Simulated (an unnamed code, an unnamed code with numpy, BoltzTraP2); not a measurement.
# GaP: band edges, effective masses and transport, part 3 of 3

How do electrons and holes move in GaP? Find the band edges, their curvature and the transport coefficients against doping.

unnamed code; DFT LDA, scalar-relativistic, plane waves, PAW.

So far, hole density-of-states mass at 300 K (m_e): step 9 (transport from the interpolated bands) 0.895.

### 10. BoltzTraP2

A public code on the same bands checks the own sums.

This step: DFT LDA, scalar-relativistic, plane waves, PAW; rigid bands, constant relaxation time (BoltzTraP2 26.3.1).

Started as:

```console
$ btp2 -vv -n 2 interpolate -m 5 -e -0.2 -E 0.2 boltztrap.boltztrap
$ btp2 -vv -n 2 integrate interpolation.bt2 300:801:250
```

Elapsed: 6 s, on 2 threads of Intel Xeon 6975P-C (Granite Rapids), shared host; peak memory 0.78 GiB; 8 s of CPU time.

Resolved: 1.6 or more steps of the interpolation mesh to the thermal or Fermi wavevector, and some 400 points in the thermal shell; interpolated between the rows of .condtens and .halltens to the stated doping; y agrees with x. Transport, by row:

```
T (K)  doping (cm^-3, + holes)  mu - E_VBM (eV)  S x (uV/K)  S z (uV/K)  sigma/tau x (1/(Ω m s))  sigma/tau z (1/(Ω m s))  kappa_e/tau x (W/(m K s))  kappa_e/tau z (W/(m K s))  R_H xyz, B along z (cm³/C)  resolved by the mesh
  300                 -1.00e21           0.9859       -35.8       -36.8                  5.52e19                  8.74e19                    3.96e14                    6.20e14                    -0.00441                   yes
  300                 -3.00e20           0.8261       -68.4       -74.4                  1.90e19                  2.77e19                    1.31e14                    1.92e14                     -0.0175                   yes
  300                 -1.00e20           0.7432      -111.1      -121.5                  7.06e18                  9.46e18                    4.76e13                    6.51e13                     -0.0563                    no
  300                 -3.00e19           0.6857      -181.7      -190.6                  2.33e18                  2.94e18                    1.47e13                    1.99e13                      -0.192                    no
  300                 -1.00e19           0.6479      -261.9      -269.8                  8.08e17                  1.01e18                    4.95e12                    6.65e12                      -0.582                    no
  300                 -1.00e18           0.5836      -452.6      -460.6                  8.27e16                  1.02e17                    4.96e11                    6.58e11                       -5.84                    no
  300                  1.00e18           0.0793       512.7       488.9                  9.35e16                  1.97e16                    4.74e11                    1.16e11                        8.17                    no
  300                  1.00e19           0.0164       313.1       295.1                  9.66e17                  1.96e17                    4.91e12                    1.16e12                       0.796                    no
  300                  3.00e19           -0.019       216.5       208.8                  3.02e18                  5.81e17                    1.60e13                    3.49e12                       0.252                    no
  300                  1.00e20          -0.0719       124.2       125.9                  9.87e18                  1.87e18                    6.33e13                    1.21e13                      0.0657                    no
  300                  3.00e20          -0.1534        66.2        75.8                  2.87e19                  5.35e18                    1.83e14                    4.04e13                      0.0187                   yes
  300                  1.00e21          -0.3032        32.5        60.4                  7.35e19                  2.11e19                    5.30e14                    1.56e14                     0.00551                   yes
  550                 -1.00e21           0.9786       -66.3       -66.2                  5.47e19                  8.59e19                    7.15e14                    1.06e15                    -0.00441                   yes
  550                 -3.00e20            0.812      -117.1      -124.6                  1.85e19                  2.74e19                    2.23e14                    3.26e14                     -0.0172                   yes
  550                 -1.00e20           0.7178      -181.8      -192.9                  6.68e18                  9.33e18                    7.76e13                    1.11e14                     -0.0548                   yes
  550                 -3.00e19           0.6427      -269.2      -281.5                  2.10e18                  2.85e18                    2.39e13                    3.38e13                      -0.187                   yes
  550                 -1.00e19           0.5849        -358      -370.5                  7.15e17                  9.56e17                    8.06e12                    1.14e13                      -0.567                   yes
  550                 -1.00e18           0.4732      -547.3        -565                  7.26e16                  9.63e16                    1.20e12                    1.22e12                        -5.6                   yes
  550                  1.00e18           0.1942       575.9         562                  9.60e16                  1.93e16                    1.23e12                    6.47e11                        6.77                   yes
  550                  1.00e19            0.083       381.8       389.3                  9.56e17                  1.89e17                    9.30e12                    2.46e12                       0.676                   yes
  550                  3.00e19           0.0262       288.6       298.8                  2.87e18                  5.65e17                    2.83e13                    7.38e12                       0.221                   yes
  550                  1.00e20          -0.0465       191.6         208                  9.43e18                  1.86e18                    9.78e13                    2.56e13                      0.0622                   yes
  550                  3.00e20          -0.1384         116       145.6                  2.67e19                  5.61e18                    2.97e14                    8.32e13                      0.0189                   yes
  550                  1.00e21          -0.2952        61.7       102.1                  7.21e19                  2.21e19                    8.93e14                    2.98e14                     0.00566                   yes
  800                 -1.00e21           0.9658       -97.6       -93.5                  5.43e19                  8.38e19                    1.04e15                    1.45e15                    -0.00444                   yes
  800                 -3.00e20           0.7892      -159.1      -164.5                  1.79e19                  2.68e19                    3.14e14                    4.42e14                     -0.0167                   yes
  800                 -1.00e20           0.6795      -234.1      -243.2                  6.33e18                  9.12e18                    1.07e14                    1.50e14                     -0.0529                   yes
  800                 -3.00e19           0.5832      -327.2      -338.9                  1.96e18                  2.77e18                    3.54e13                    4.61e13                       -0.18                   yes
  800                 -1.00e19           0.5038      -406.3      -428.4                  6.70e17                  9.34e17                    2.00e13                    1.74e13                       -0.52                   yes
  800                 -1.00e18           0.3722      -177.1      -503.4                  1.49e17                  1.52e17                    4.34e13                    1.55e13                      -0.385                   yes
  800                  1.00e18           0.2979       336.6      -184.7                  1.74e17                  7.86e16                    3.78e13                    2.66e13                        2.21                   yes
  800                  1.00e19           0.1667       422.6       415.4                  9.12e17                  2.03e17                    1.94e13                    1.39e13                       0.619                   yes
  800                  3.00e19           0.0879       336.3       366.1                  2.69e18                  5.86e17                    4.02e13                    1.58e13                       0.209                   yes
  800                  1.00e20          -0.0071       237.8         276                  8.80e18                  1.95e18                    1.28e14                    4.32e13                      0.0609                   yes
  800                  3.00e20           -0.114         156       202.6                  2.50e19                  6.02e18                    3.84e14                    1.31e14                      0.0193                   yes
  800                  1.00e21          -0.2826        87.7       137.3                  7.00e19                  2.33e19                    1.19e15                    4.59e14                     0.00582                   yes
```

Where its mesh resolves the carriers it lies within 2 µV/K of the own sums, in the mean over directions.

### 11. Transport again, with the gap or the interpolation changed

Another number of star functions tests whether the interpolation has settled.

This step: DFT LDA, scalar-relativistic, plane waves, PAW (unnamed code with numpy post-processing).

Numbers from this step:

```yaml
hole_density_of_states_mass_at_300_k: 0.901 m_e, all valleys
electron_density_of_states_mass_at_300_k: 0.699 m_e, all valleys; rough where light
```

Mean of the diagonal. The Seebeck coefficient by n-type doping:

```
n-type doping (cm^-3)  300 K (μV/K)  600 K (μV/K)  900 K (μV/K)
               1.0e17          -653          -317         -72.5
               1.0e18          -456          -554          -168
               3.0e18          -363          -476          -316
               1.0e19          -264          -376          -404
               3.0e19          -184          -287          -347
               1.0e20          -115          -197          -254
               3.0e20         -70.4          -128          -176
               1.0e21           -36         -72.3          -108
```

Mean of the diagonal. The Seebeck coefficient by p-type doping:

```
p-type doping (cm^-3)  300 K (μV/K)  600 K (μV/K)  900 K (μV/K)
               1.0e17           696           154         -50.4
               1.0e18           498           556          47.3
               3.0e18           404           496           218
               1.0e19           303           397           386
               3.0e19           216           305           358
               1.0e20           128           209           268
               3.0e20          68.8           135           187
               1.0e21          43.2          81.3           115
```

The hot, lightly doped rows show conduction by both carriers. Its onset is set by the gap, which a semilocal level does not get right.

Settings: bands on 18×18×18 points, 1314 star functions (2 a point), sums on 90×90×90; no shift of the gap.

For p-type 1e18 cm⁻³ at 900 K the Seebeck coefficient goes from 46 to 47 µV/K.

### 12. What came out

```json
{
 "gap": "0.652 eV, indirect",
 "valence-band maximum": "Γ",
 "conduction-band minimum": "F",
 "electron masses (mₑ)": "0.168, 0.357, 0.406",
 "electron valleys": "3",
 "hole masses along [100], from the top branch down (mₑ)": "0.483, 0.0916",
 "hole masses along [001], from the top branch down (mₑ)": "1.28, 1.28",
 "Seebeck coefficient at 300 K, n-type 1e19 cm⁻³ (x, y, z)": "-262, -262, -274 µV/K",
 "Seebeck coefficient at 300 K, p-type 1e19 cm⁻³ (x, y, z)": "306, 306, 298 µV/K"
}
```

**Reading.** GaP has an indirect gap of 0.65 eV at this level, from Γ to F, with conductivity masses of 0.27 mₑ (from the curvature) for electrons and 0.39 mₑ (thermal average) for holes. The conduction valley is anisotropic: its heaviest mass is 2.4 times its lightest. The valence top is 2-fold degenerate, so holes have several branches whose masses depend on direction. At 1e20 cm⁻³ and 300 K the power factor over τ is about equal for electrons and holes. At low doping and high temperature, carriers excited across this gap cut the Seebeck coefficient and raise the Lorenz number. BoltzTraP2 and the finer own interpolation differ by 0 µV/K in the median over 4 shared points, 1 at most. Between 1e17 and 1e18 cm⁻³ the Seebeck coefficient of holes falls by 198 µV/K, the (k/e) ln 10 = 198 µV/K a decade of a non-degenerate gas. The Lorenz number goes from 1.95 there (1.86 for one parabolic band at constant τ) to 2.39 at 1e21 cm⁻³, near the degenerate limit of 2.44, in 1e-8 V²/K². Semilocal functionals usually give gaps that are too small, and light masses that are too light along with them. Spin–orbit coupling is left out, which can shift and split bands of the heavier elements.

[Launcher and loader lines and one remark on files are left out of these logs.]

[Logs are printed without paths, hosts, clocks, repeated set-up lines and the standing remarks that a program may print on its own settings, such as how far it seeks lower states.]

[Hosts, paths, dates, database ids (printed as entryN), source tags and the programs' standing remarks are cut or masked in the printed files.]
